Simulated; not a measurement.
Planning a run of the program on CsSnBr3 (Pm-3m). The input:

```yaml
crystal:
  lattice:
    - [5.83900561, 0.0, 0.0]
    - [0.0, 5.83900561, 0.0]
    - [0.0, 0.0, 5.83900561]
  atoms:
    - { symbol: Cs, position: [0.0, 0.0, 0.0] }
    - { symbol: Sn, position: [0.5, 0.5, 0.5] }
    - { symbol: Br, position: [0.5, 0.0, 0.5] }
    - { symbol: Br, position: [0.5, 0.5, 0.0] }
    - { symbol: Br, position: [0.0, 0.5, 0.5] }
  host: atoms
kpoints:
  mp_grid: { grid: [4, 4, 4] }
  band_path:
    path: [[0.0, 0.0, 0.0], [0.0, 0.5, 0.0], [0.5, 0.5, 0.0], [0.5, 0.5, 0.5]]
    npoints: 1
hamiltonian:
  xc:
    exchange: pbe
    correlation: pbe
    exx: { coeff: inverse_dielectric }
scf:
  occupations: { method: fixed }
  n_extra_bands: 5
output:
  eigenvalues: true
```

```sh
dft run input.yaml --threads 3 --pin off --max-ram 92160MiB --backend cuda --events-out ev --progress --plain --runs-dir out --devices 1 --max-vram 13GiB  # rebuilt from the run's record
```

Q: Estimate wall time and host memory on 1 × NVIDIA H100 80GB HBM3 (shared by 6 runs) with 3 threads of AMD EPYC 7R13 (Zen 3), shared host.

It took 38 s; on shared hardware allow 19 s to 76 s. Peak host memory was 1.6 GiB. The sizes that set the cost: 3887 plane waves a state, 10 irreducible k points and 11 SCF cycles.

Exact exchange couples every pair of k points and filled bands, so it costs far more than a semilocal run.

[Paths, hosts, dates, memory and timing lines, banners, echoed tables and standing remarks are left out of the program output.]

[Logs are printed without paths, hosts, clocks, repeated set-up lines and the standing remarks that a program may print on its own settings, such as how far it seeks lower states.]

[Runs of the session that timed out or met a known fault of the program may be left out.]

[Cells called generated may have been cut or substituted from an entry of the Crystallography Open Database or the Materials Project.]

[Hosts, paths, dates, database ids (printed as entryN), source tags and the programs' standing remarks are cut or masked in the printed files.]
